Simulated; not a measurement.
**Charge state 0 of V_N in GaN (P6_3mc)**

How does the lattice of GaN (P6_3mc) respond to V_N at charge 0, and which states lie at the filling edge? The model is a cell of 72 host atoms with 1 N taken out.

Program: an electronic-structure code. Level of theory: plane-wave PAW DFT, r2SCAN; relaxation and single points of a defect supercell. Results are calculated unless marked as measured.

### Step 1. Starting point

The cell holds 71 atoms: 36 Ga and 35 N. Cell: a = 9.550 Å, b = 9.550 Å, c = 10.368 Å, α = 90.0°, β = 90.0°, γ = 120.0°. It derives from GaN (space group P6_3mc). Nearest the centre at fractional (0.556, 0.444, 0.438): Ga26 at 1.95 Å, Ga57 at 1.95 Å, Ga34 at 1.95 Å, Ga33 at 1.95 Å, N59 at 3.18 Å, N28 at 3.18 Å, N35 at 3.18 Å, N32 at 3.18 Å.

Structure file:

```xyz
71
Lattice="9.5498 0.0000 0.0000 -4.7749 8.2704 0.0000 0.0000 0.0000 10.3677" Properties=species:S:1:pos:R:3 pbc="T T T"
Ga    1.5916    0.9189    2.5873
Ga    0.0000    1.8379    5.1792
N     1.5916    0.9189    4.5405
N     0.0000    1.8379    1.9486
Ga    1.5916    0.9189    7.7711
Ga    0.0000    1.8379   10.3630
N     1.5916    0.9189    9.7243
N     0.0000    1.8379    7.1324
Ga    0.0000    3.6757    2.5873
Ga   -1.5916    4.5947    5.1792
N     0.0000    3.6757    4.5405
N    -1.5916    4.5947    1.9486
Ga    0.0000    3.6757    7.7711
Ga   -1.5916    4.5947   10.3630
N     0.0000    3.6757    9.7243
N    -1.5916    4.5947    7.1324
Ga   -1.5916    6.4325    2.5873
Ga   -3.1833    7.3515    5.1792
N    -1.5916    6.4325    4.5405
N    -3.1833    7.3515    1.9486
Ga   -1.5916    6.4325    7.7711
Ga   -3.1833    7.3515   10.3630
N    -1.5916    6.4325    9.7243
N    -3.1833    7.3515    7.1324
Ga    4.7749    0.9189    2.5873
Ga    3.1833    1.8379    5.1792
N     4.7749    0.9189    4.5405
N     3.1833    1.8379    1.9486
Ga    4.7749    0.9189    7.7711
Ga    3.1833    1.8379   10.3630
N     4.7749    0.9189    9.7243
N     3.1833    1.8379    7.1324
Ga    3.1833    3.6757    2.5873
Ga    1.5916    4.5947    5.1792
N     1.5916    4.5947    1.9486
Ga    3.1833    3.6757    7.7711
Ga    1.5916    4.5947   10.3630
N     3.1833    3.6757    9.7243
N     1.5916    4.5947    7.1324
Ga    1.5916    6.4325    2.5873
Ga    0.0000    7.3515    5.1792
N     1.5916    6.4325    4.5405
N     0.0000    7.3515    1.9486
Ga    1.5916    6.4325    7.7711
Ga    0.0000    7.3515   10.3630
N     1.5916    6.4325    9.7243
N     0.0000    7.3515    7.1324
Ga    7.9582    0.9189    2.5873
Ga    6.3665    1.8379    5.1792
N     7.9582    0.9189    4.5405
N     6.3665    1.8379    1.9486
Ga    7.9582    0.9189    7.7711
Ga    6.3665    1.8379   10.3630
N     7.9582    0.9189    9.7243
N     6.3665    1.8379    7.1324
Ga    6.3665    3.6757    2.5873
Ga    4.7749    4.5947    5.1792
N     6.3665    3.6757    4.5405
N     4.7749    4.5947    1.9486
Ga    6.3665    3.6757    7.7711
Ga    4.7749    4.5947   10.3630
N     6.3665    3.6757    9.7243
N     4.7749    4.5947    7.1324
Ga    4.7749    6.4325    2.5873
Ga    3.1833    7.3515    5.1792
N     4.7749    6.4325    4.5405
N     3.1833    7.3515    1.9486
Ga    4.7749    6.4325    7.7711
Ga    3.1833    7.3515   10.3630
N     4.7749    6.4325    9.7243
N     3.1833    7.3515    7.1324
```

Screening for the image-charge correction: ε∞ = (5.83, 5.83, 6.02), ε0 = (10.10, 10.10, 11.19), computed on the host (DFPT, PBEsol, on the r2SCAN cell), and a cell off the functional's own equilibrium shifts the ionic part.

The cell's shortest repeat is 9.5 Å.

The total moment is held at 1 μB.

### Step 2. Relaxation, r2SCAN

Each atom starts 0.05 Å or so off its site in a random direction: a symmetric start keeps its symmetry, and would miss off-centre moves and Jahn–Teller distortions. Forces are taken at one point at (¼, ¼, ¼). The electron count is odd, so at least one spin is unpaired; this run locks the moment at 1 μB.

File q0_M1.relax/input.yaml:

```yaml
crystal:
  lattice:
    - [9.54981763, 0.0, 0.0]
    - [-4.77490882, 8.27038467, 0.0]
    - [0.0, 0.0, 10.36766323]
  atoms:
    - { symbol: Ga, position: [0.22222222, 0.11111111, 0.24955312] }
    - { symbol: Ga, position: [0.11111111, 0.22222222, 0.49955312] }
    - { symbol: "N", position: [0.22222222, 0.11111111, 0.43794688] }
    - { symbol: "N", position: [0.11111111, 0.22222222, 0.18794688] }
    - { symbol: Ga, position: [0.22222222, 0.11111111, 0.74955312] }
    - { symbol: Ga, position: [0.11111111, 0.22222222, 0.99955312] }
    - { symbol: "N", position: [0.22222222, 0.11111111, 0.93794688] }
    - { symbol: "N", position: [0.11111111, 0.22222222, 0.68794688] }
    - { symbol: Ga, position: [0.22222222, 0.44444444, 0.24955312] }
    - { symbol: Ga, position: [0.11111111, 0.55555556, 0.49955312] }
    - { symbol: "N", position: [0.22222222, 0.44444444, 0.43794688] }
    - { symbol: "N", position: [0.11111111, 0.55555556, 0.18794688] }
    - { symbol: Ga, position: [0.22222222, 0.44444444, 0.74955312] }
    - { symbol: Ga, position: [0.11111111, 0.55555556, 0.99955312] }
    - { symbol: "N", position: [0.22222222, 0.44444444, 0.93794688] }
    - { symbol: "N", position: [0.11111111, 0.55555556, 0.68794688] }
    - { symbol: Ga, position: [0.22222222, 0.77777778, 0.24955312] }
    - { symbol: Ga, position: [0.11111111, 0.88888889, 0.49955312] }
    - { symbol: "N", position: [0.22222222, 0.77777778, 0.43794688] }
    - { symbol: "N", position: [0.11111111, 0.88888889, 0.18794688] }
    - { symbol: Ga, position: [0.22222222, 0.77777778, 0.74955312] }
    - { symbol: Ga, position: [0.11111111, 0.88888889, 0.99955312] }
    - { symbol: "N", position: [0.22222222, 0.77777778, 0.93794688] }
    - { symbol: "N", position: [0.11111111, 0.88888889, 0.68794688] }
    - { symbol: Ga, position: [0.55555556, 0.11111111, 0.24955312] }
    - { symbol: Ga, position: [0.44444444, 0.22222222, 0.49955312] }
    - { symbol: "N", position: [0.55555556, 0.11111111, 0.43794688] }
    - { symbol: "N", position: [0.44444444, 0.22222222, 0.18794688] }
    - { symbol: Ga, position: [0.55555556, 0.11111111, 0.74955312] }
    - { symbol: Ga, position: [0.44444444, 0.22222222, 0.99955312] }
    - { symbol: "N", position: [0.55555556, 0.11111111, 0.93794688] }
    - { symbol: "N", position: [0.44444444, 0.22222222, 0.68794688] }
    - { symbol: Ga, position: [0.55555556, 0.44444444, 0.24955312] }
    - { symbol: Ga, position: [0.44444444, 0.55555556, 0.49955312] }
    - { symbol: "N", position: [0.44444444, 0.55555556, 0.18794688] }
    - { symbol: Ga, position: [0.55555556, 0.44444444, 0.74955312] }
    - { symbol: Ga, position: [0.44444444, 0.55555556, 0.99955312] }
    - { symbol: "N", position: [0.55555556, 0.44444444, 0.93794688] }
    - { symbol: "N", position: [0.44444444, 0.55555556, 0.68794688] }
    - { symbol: Ga, position: [0.55555556, 0.77777778, 0.24955312] }
    - { symbol: Ga, position: [0.44444444, 0.88888889, 0.49955312] }
    - { symbol: "N", position: [0.55555556, 0.77777778, 0.43794688] }
    - { symbol: "N", position: [0.44444444, 0.88888889, 0.18794688] }
    - { symbol: Ga, position: [0.55555556, 0.77777778, 0.74955312] }
    - { symbol: Ga, position: [0.44444444, 0.88888889, 0.99955312] }
    - { symbol: "N", position: [0.55555556, 0.77777778, 0.93794688] }
    - { symbol: "N", position: [0.44444444, 0.88888889, 0.68794688] }
    - { symbol: Ga, position: [0.88888889, 0.11111111, 0.24955312] }
    - { symbol: Ga, position: [0.77777778, 0.22222222, 0.49955312] }
    - { symbol: "N", position: [0.88888889, 0.11111111, 0.43794688] }
    - { symbol: "N", position: [0.77777778, 0.22222222, 0.18794688] }
    - { symbol: Ga, position: [0.88888889, 0.11111111, 0.74955312] }
    - { symbol: Ga, position: [0.77777778, 0.22222222, 0.99955312] }
    - { symbol: "N", position: [0.88888889, 0.11111111, 0.93794688] }
    - { symbol: "N", position: [0.77777778, 0.22222222, 0.68794688] }
    - { symbol: Ga, position: [0.88888889, 0.44444444, 0.24955312] }
    - { symbol: Ga, position: [0.77777778, 0.55555556, 0.49955312] }
    - { symbol: "N", position: [0.88888889, 0.44444444, 0.43794688] }
    - { symbol: "N", position: [0.77777778, 0.55555556, 0.18794688] }
    - { symbol: Ga, position: [0.88888889, 0.44444444, 0.74955312] }
    - { symbol: Ga, position: [0.77777778, 0.55555556, 0.99955312] }
    - { symbol: "N", position: [0.88888889, 0.44444444, 0.93794688] }
    - { symbol: "N", position: [0.77777778, 0.55555556, 0.68794688] }
    - { symbol: Ga, position: [0.88888889, 0.77777778, 0.24955312] }
    - { symbol: Ga, position: [0.77777778, 0.88888889, 0.49955312] }
    - { symbol: "N", position: [0.88888889, 0.77777778, 0.43794688] }
    - { symbol: "N", position: [0.77777778, 0.88888889, 0.18794688] }
    - { symbol: Ga, position: [0.88888889, 0.77777778, 0.74955312] }
    - { symbol: Ga, position: [0.77777778, 0.88888889, 0.99955312] }
    - { symbol: "N", position: [0.88888889, 0.77777778, 0.93794688] }
    - { symbol: "N", position: [0.77777778, 0.88888889, 0.68794688] }
  host:
    repeats: [3, 3, 2]
    atoms:
      - { symbol: Ga, position: [0.66666667, 0.33333333, 0.49910624] }
      - { symbol: Ga, position: [0.33333333, 0.66666667, 0.99910624] }
      - { symbol: "N", position: [0.66666667, 0.33333333, 0.87589376] }
      - { symbol: "N", position: [0.33333333, 0.66666667, 0.37589376] }
basis:
  ecutwfc: 500
  xc_grid: 2
hamiltonian:
  xc: r2scan
  pseudopotentials: { kind: paw, paw: { folder: soft_1 } }
kpoints:
  mp_grid: { grid: [1, 1, 1], shift: [0.25, 0.25, 0.25] }
magnetization:
  spin_polarized: true
  initial_magnetization: 1
  spin_locking: { lock_magnetization: hard }
scf:
  occupations: { method: fixed }
  max_iter: 100
output:
  forces: true
  charged_corrections:
    epsilon: [5.83, 5.83, 6.02]
    static_epsilon: [10.1, 10.1, 11.19]
    defect_position: [0.555556, 0.444444, 0.437947]
relax:
  f_tol: 0.02
  max_steps: 80
  random_displacement: { amplitude: 0.05, seed: 2138 }
checkpoint:
  write: "../q0_M1.relax.run"
  compress: false
  write_wavefunctions: true
  write_every: 100000
```

On the command line:

```sh
$ dft run input.yaml --threads 8 --pin off --max-ram 15073MiB --backend cpu --events-out ev --progress --plain --runs-dir out
```

Numbers of over 12 decimals in the logs are rounded to 6 here.

Output:

```text
[... repeated set-up lines and file paths are left out, and long positions are rounded to six places ...]
Warning: This run holds its total moment fixed (magnetization.spin_locking.lock_magnetization: hard) and mixes its density by anderson or broyden (scf.mixing.algorithm, typed or taken by auto). [...]
Engine: dft, aarch64-unknown-linux-gnu
Pseudopotentials: kind: paw
Pseudopotential: Ga, paw, valence charge 13, recommended cutoff 500 eV (meta_gga), soft_1/Ga.paw
Pseudopotential: N, paw, valence charge 5, recommended cutoff 500 eV (meta_gga), soft_1/N.paw
Functional definition: r2SCAN
  parameter k0 = 0.174
  parameter k1 = 0.065
  parameter a1 = 4.9479
  exchange = r2scan_x(k0 = k0, k1 = k1, a1 = a1)
  correlation = r2scan_c
Crystal: 71 atoms, lattice volume = 818.845 Å³
Basis set: ecut = 500 eV, 20899 PW (Γ), exchange–correlation on 144×144×160 points (8 copies of the dense FFT grid, shifted against one another)
Bands: 393, of which v1, the nominal top of the filled ones, is band 322 counted from 1 (321 counted from 0)
Symmetry: 1 space group operations
k-points: 1
Non-local potential: Ga, projectors of the file, l = 0: 2, l = 1: 2, l = 2: 3, l = 3: 1
Non-local potential: N, projectors of the file, l = 0: 2, l = 1: 2, l = 2: 1
PAW form: soft (Blöchl's): semilocal exchange-correlation on the pseudo side does not see the compensation charge
PAW frozen core: Ga, regenerated for the run's functional (the file was generated under x = pbe(κ = 0.804, μ = 0.219515), c = pbe(β = 0.066725))
PAW frozen core: N, regenerated for the run's functional (the file was generated under x = pbe(κ = 0.804, μ = 0.219515), c = pbe(β = 0.066725))
PAW one-centre angular grid: Ga, 590 points (default); XC on 160 Gauss nodes
PAW one-centre angular grid: N, 302 points (default); XC on 160 Gauss nodes
Initial density: superposition of atomic densities (chi_scale 0.1, normalization cell, long waves kept (reshape's long-wave potential 0.25 eV rms))
Starting moments: Σ|m| = 1 μB on 71 of 71 sites
Initial wavefunctions: pseudopotential atomic-orbital guess
Functional: x = r2scan, c = r2scan; τ floored in thin density (d = 2e-4 eV/Å³)
SCF iter   1: F=—  HF=-149976.490216 eV  |F-HF|=—  |Δ(HF+E_count)|=         —  Δρ=5.76e-2 (↑5.57e-2 ↓5.76e-2)  dr2=8.49e1  dr2_τ=2.47e0  dr2_m=5.36e-2  M=1.000 μB ∫|m|=1.049 μB  β_m=1.20  ethr=3.10e-3  ⟨swp⟩=4.0  Hψ=2058  notcnv=0  defer=130
preconditioner: auto → Resta (q_TF=auto, 2.621 Å⁻¹)  ε∞=4.4  [insulator: Δε(μ)=0.331 eV  Ē_g=17.819 eV  n_scr=236 (ndim 8)  ℏωp=32.9 eV  f_vac=0.000  ε∞_Penn≈4.4]
spin=Collinear: Resta preconditioning applied to the charge; magnetization (m = ρ↑ − ρ↓) channel mixes plain (no charge-response kernel on spin).
SCF iter   2: F=—  HF=-149962.921505 eV  |F-HF|=—  |Δ(HF+E_count)|=    1.36e1  Δρ=3.62e-2 (↑3.62e-2 ↓3.59e-2)  dr2=3.05e1  dr2_τ=1.24e-1  dr2_m=3.60e-3  M=1.000 μB ∫|m|=1.215 μB  β_m=1.20  ethr=3.10e-3  ⟨swp⟩=2.0  Hψ=1488  notcnv=0  defer=136  κ⁻¹=1.0e0(r=1)
SCF iter   3: F=—  HF=-149960.590613 eV  |F-HF|=—  |Δ(HF+E_count)|=    2.33e0  Δρ=1.69e-2 (↑1.65e-2 ↓1.69e-2)  dr2=5.17e0  dr2_τ=2.88e-2  dr2_m=2.02e-3  M=1.000 μB ∫|m|=1.284 μB  β_m=1.20  ethr=3.10e-3  ⟨swp⟩=2.0  Hψ=1176  notcnv=0  defer=134  κ⁻¹=7.8e-2(r=2)
SCF iter   4: F=—  HF=-149960.545529 eV  |F-HF|=—  |Δ(HF+E_count)|=   4.51e-2  Δρ=9.10e-3 (↑9.10e-3 ↓8.96e-3)  dr2=1.56e0  dr2_τ=1.42e-2  dr2_m=4.99e-4  M=1.000 μB ∫|m|=1.250 μB  β_m=1.20  ethr=8.04e-4  ⟨swp⟩=2.0  Hψ=766  notcnv=0  defer=138  κ⁻¹=1.1e-2(r=3)
SCF iter   5: F=—  HF=-149960.457303 eV  |F-HF|=—  |Δ(HF+E_count)|=   8.82e-2  Δρ=2.32e-3 (↑2.32e-3 ↓2.04e-3)  dr2=8.68e-2  dr2_τ=5.33e-4  dr2_m=5.24e-4  M=1.000 μB ∫|m|=1.206 μB  β_m=1.20  ethr=2.42e-4  ⟨swp⟩=2.5  Hψ=992  notcnv=0  defer=139  κ⁻¹=2.5e-4(r=4)
SCF iter   6: F=—  HF=-149960.500404 eV  |F-HF|=—  |Δ(HF+E_count)|=   4.31e-2  Δρ=1.63e-3 (↑1.38e-3 ↓1.63e-3)  dr2=3.60e-2  dr2_τ=1.88e-4  dr2_m=2.86e-4  M=1.000 μB ∫|m|=1.223 μB  β_m=1.20  ethr=1.35e-5  ⟨swp⟩=3.0  Hψ=1391  notcnv=0  defer=139  κ⁻¹=2.2e-4(r=5)
SCF iter   7: F=—  HF=-149960.522781 eV  |F-HF|=—  |Δ(HF+E_count)|=   2.24e-2  Δρ=4.06e-4 (↑4.05e-4 ↓4.06e-4)  dr2=3.46e-3  dr2_τ=1.28e-5  dr2_m=6.62e-5  M=1.000 μB ∫|m|=1.227 μB  β_m=1.20  ethr=5.61e-6  ⟨swp⟩=2.5  Hψ=1299  notcnv=0  defer=139  κ⁻¹=2.5e-5(r=6)
SCF iter   8: F=—  HF=-149960.523485 eV  |F-HF|=—  |Δ(HF+E_count)|=   7.04e-4  Δρ=1.62e-4 (↑1.62e-4 ↓1.61e-4)  dr2=7.28e-4  dr2_τ=5.12e-6  dr2_m=9.38e-6  M=1.000 μB ∫|m|=1.215 μB  β_m=1.20  ethr=5.38e-7  ⟨swp⟩=2.5  Hψ=1156  notcnv=0  defer=139  κ⁻¹=1.1e-5(r=7)
SCF iter   9: F=—  HF=-149960.523853 eV  |F-HF|=—  |Δ(HF+E_count)|=   3.68e-4  Δρ=7.77e-5 (↑7.37e-5 ↓7.77e-5)  dr2=9.20e-5  dr2_τ=1.02e-6  dr2_m=5.07e-6  M=1.000 μB ∫|m|=1.217 μB  β_m=1.20  ethr=1.13e-7  ⟨swp⟩=2.0  Hψ=1248  notcnv=0  defer=139  κ⁻¹=2.4e-6(r=8)
SCF iter  10: F=—  HF=-149960.524049 eV  |F-HF|=—  |Δ(HF+E_count)|=   1.96e-4  Δρ=5.27e-5 (↑5.27e-5 ↓4.62e-5)  dr2=4.45e-5  dr2_τ=3.19e-7  dr2_m=7.40e-7  M=1.000 μB ∫|m|=1.218 μB  β_m=1.20  ethr=1.43e-8  ⟨swp⟩=3.0  Hψ=1301  notcnv=0  defer=139  κ⁻¹=6.6e-7(r=8)
[...]
relax step   4: F+E_penalty+E_count = -149962.30479286 eV  Δ(F+E_penalty+E_count) = -1.124e-1 eV  max|allowed force component| = 4.916e-1 eV/Å  Δτ_max = 0.1407 Å  (9 SCF iters, dr2 threshold 1.00e-4 eV, accepted)
relax step   5: F+E_penalty+E_count = -149962.38268945 eV  Δ(F+E_penalty+E_count) = -7.790e-2 eV  max|allowed force component| = 1.485e-1 eV/Å  Δτ_max = 0.0525 Å  (8 SCF iters, dr2 threshold 8.84e-5 eV, accepted)
relax step   6: F+E_penalty+E_count = -149962.40106598 eV  Δ(F+E_penalty+E_count) = -1.838e-2 eV  max|allowed force component| = 7.212e-2 eV/Å  Δτ_max = 0.0401 Å  (9 SCF iters, dr2 threshold 2.01e-6 eV, accepted)
relax step   7: F+E_penalty+E_count = -149962.40390138 eV  Δ(F+E_penalty+E_count) = -2.835e-3 eV  max|allowed force component| = 3.554e-2 eV/Å  Δτ_max = 0.0092 Å  (8 SCF iters, dr2 threshold 4.75e-7 eV, accepted)
[...]
relax step   8: F+E_penalty+E_count = -149962.40437382 eV  Δ(F+E_penalty+E_count) = -4.724e-4 eV  max|allowed force component| = 8.475e-3 eV/Å  Δτ_max = 0.0058 Å  (8 SCF iters, accepted)
NSCF: frozen V_eff on 1 k-points
the band table was solved once a step of the walk had ended and its energy, with any forces and stress, was formed, with the checks that follow a solve (2951 applications of the Hamiltonian). They found nothing against the state; [...]
iter 1 solved again at ethr=4.63e-12 eV; its pass at ethr=3.10e-3 eV (dr2=2.97e-8 eV) is discarded
SCF iter   1: F=—  HF=-149962.404374 eV  |F-HF|=—  |Δ(HF+E_count)|=         —  Δρ=1.14e-6 (↑1.14e-6 ↓1.06e-6)  dr2=2.97e-8  dr2_τ=2.02e-10  dr2_m=6.39e-10  M=1.000 μB ∫|m|=1.192 μB  β_m=1.20  ethr=4.63e-12  ⟨swp⟩=2.5  Hψ=2821  notcnv=0
SCF iter   2: F=-149962.404374 eV  HF=-149962.404374 eV  |F-HF|=3.75e-8  |Δ(HF+E_count)|=   3.81e-8  Δρ=8.02e-7 (↑8.02e-7 ↓7.80e-7)  dr2=1.71e-8  dr2_τ=8.26e-11  dr2_m=1.01e-10  M=1.000 μB ∫|m|=1.192 μB  ethr=4.62e-12  ⟨swp⟩=3.0  Hψ=1650  notcnv=0
SCF 9 converged in 2 iterations: F = -149962.404374 eV  dr2 = 1.71e-8
NSCF: frozen V_eff on 1 k-points
the band table was solved once a step of the walk had ended and its energy, with any forces and stress, was formed, with the checks that follow a solve (2219 applications of the Hamiltonian). They found nothing against the state; [...]
SCF converged after 2 iterations
Stability not checked: this state was not tested for a lower state beside it, because the mixer in use, unlike msr1, does not test its closes by its own steps (another_mixer; see scf.mixing.algorithm and scf.lower_state_search)
Magnetization: 1.0000 μB (322.0000 up, 321.0000 down)
Absolute magnetization: 1.1811 μB (∫|ρ↑−ρ↓|, with the PAW one-centre terms)
Spin contamination: 0.0081 ħ² per cell (⟨S²⟩ above its minimum at these occupations)
Per-site moments (μB) at R_I (Å): [(-0.000727565, 0.801339), (-0.000124693, 0.801587), (0.023780, 0.798233), [... 68 left out ...]
Free energy (F): -149962.404374 eV
Harris-Foulkes:  -149962.404374 eV  (|F-HF|=3.75e-8)
Internal energy: -149962.404374 eV  (E = F + TS)
E sigma→0 (E₀):  -149962.404374 eV
Fermi energy:    11.380796 (↑ 11.380796, ↓ 9.158624) eV
--- Per-component energies (eV) ---
  E_band       = -617.095461
  E_kinetic    = 8520.475888
  E_local      = -51057.239346  (includes V_loc(G=0)·N_el)
  E_nonlocal   = -1949.249481
  E_hartree    = 32396.967002
  E_xc         = -4110.277494
  E_vxc        = -4955.517156  (∫ρ·V_xc dr)
  E_paw        = -76952.359114  (= ΣΔE_a)
  E_vpaw       = -16239.637716  (= ΣTr[D̂ρ^β])
  E_aug_tail   = 0.000840  (compensation charges beyond the density's cutoff)
  E_vtau       = 270.137874  (kinetic-family band-sum trace: ∫τ·v_τ [+ j·A + Jᵃ·Aᵃ] dr)
  E_ewald      = -56786.177549
  E_core_change = -24.545120  (= ΣΔE_core)
  E_smearing   = -0.000000  (= −TS)
  E_closure    = -0.000000  (closes the sum)
  Σ components = -149962.404374   (vs F -149962.404374, Δ=0.00e0)
--- Forces (eV/Å), atoms counted from 1 ---
  atom   1  Ga     0.00307043    -0.00130042     0.00042896
  atom   2  Ga     0.00329927    -0.00419116     0.00158686
  [... 23 atoms left out ...]
  atom  26  Ga    -0.00350462     0.00691152    -0.00471324
  [... 1 atom left out ...]
  atom  28  N     -0.00018156     0.00141823    -0.00058017
  [... 3 atoms left out ...]
  atom  32  N     -0.00020009    -0.00222482     0.00552168
  atom  33  Ga     0.00619621     0.00044928     0.00425447
  atom  34  Ga    -0.00842257    -0.00180301     0.00765392
  atom  35  N     -0.00114049    -0.00073739     0.00221082
  [... 3 atoms left out ...]
  atom  39  N      0.00133106     0.00001103    -0.00503656
  [... 17 atoms left out ...]
  atom  57  Ga    -0.00022172     0.00119704    -0.00610259
  [... 1 atom left out ...]
  atom  59  N     -0.00106716    -0.00024273    -0.00325922
  [... 3 atoms left out ...]
  atom  63  N     -0.00045428     0.00008725    -0.00069743
  [... 8 atoms left out ...]
  max |Σ_I F_I| component: 4.45e-3 eV/Å
--- Band table (eV) ---
  k-point 0 ↑: bands = ["-7.1960", "-6.9928", "-6.9728", "-6.9103", [... 385 left out ...] "18.4106", "18.4617", "18.6997", "18.7519"]
  k-point 0 ↓: bands = ["-7.1834", "-6.9850", "-6.9579", "-6.8953", [... 385 left out ...] "18.4434", "18.4886", "18.7245", "18.7775"]
--- Relaxed structure (8 steps of the walk, 8 accepted, 0 SCFs on fresh bases) ---
  F+E_penalty+E_count = -149962.40437382 eV   max|allowed force component| = 8.475e-3 eV/Å
  atoms:
    - { symbol: Ga, position: [0.218128, 0.106463, 0.249110] }
    - { symbol: Ga, position: [0.112557, 0.224066, 0.499671] }
    [... 23 atoms left out ...]
    - { symbol: Ga, position: [0.445210, 0.228689, 0.487670] }
    [... 1 atom left out ...]
    - { symbol: N, position: [0.438969, 0.212428, 0.184362] }
    [... 3 atoms left out ...]
    - { symbol: N, position: [0.446081, 0.225952, 0.680865] }
    - { symbol: Ga, position: [0.545492, 0.429821, 0.256656] }
    - { symbol: Ga, position: [0.459144, 0.559970, 0.501505] }
    - { symbol: N, position: [0.444581, 0.551505, 0.191499] }
    [... 3 atoms left out ...]
    - { symbol: N, position: [0.445215, 0.555877, 0.689961] }
    [... 17 atoms left out ...]
    - { symbol: Ga, position: [0.769570, 0.563059, 0.503907] }
    [... 1 atom left out ...]
    - { symbol: N, position: [0.770171, 0.550497, 0.193384] }
    [... 3 atoms left out ...]
    - { symbol: N, position: [0.779339, 0.556839, 0.692288] }
    [... 8 atoms left out ...]
```

It took 4.7 min on 8 threads of Arm Neoverse V2, shared host; peak memory 4.8 GiB.

(Continued in part 2 of 2.)

[Logs are printed without paths, hosts, clocks, repeated set-up lines and the standing remarks that a program may print on its own settings, such as how far it seeks lower states.]

[Hosts, paths, dates, database ids (printed as entryN), source tags and the programs' standing remarks are cut or masked in the printed files.]

[A defect's name tells the site on which it was built; relaxed atoms can leave that site.]

[For some hosts the program warned that the k-mesh of the response run may be too coarse for force constants and the static dielectric constant; such warnings are not shown here.]
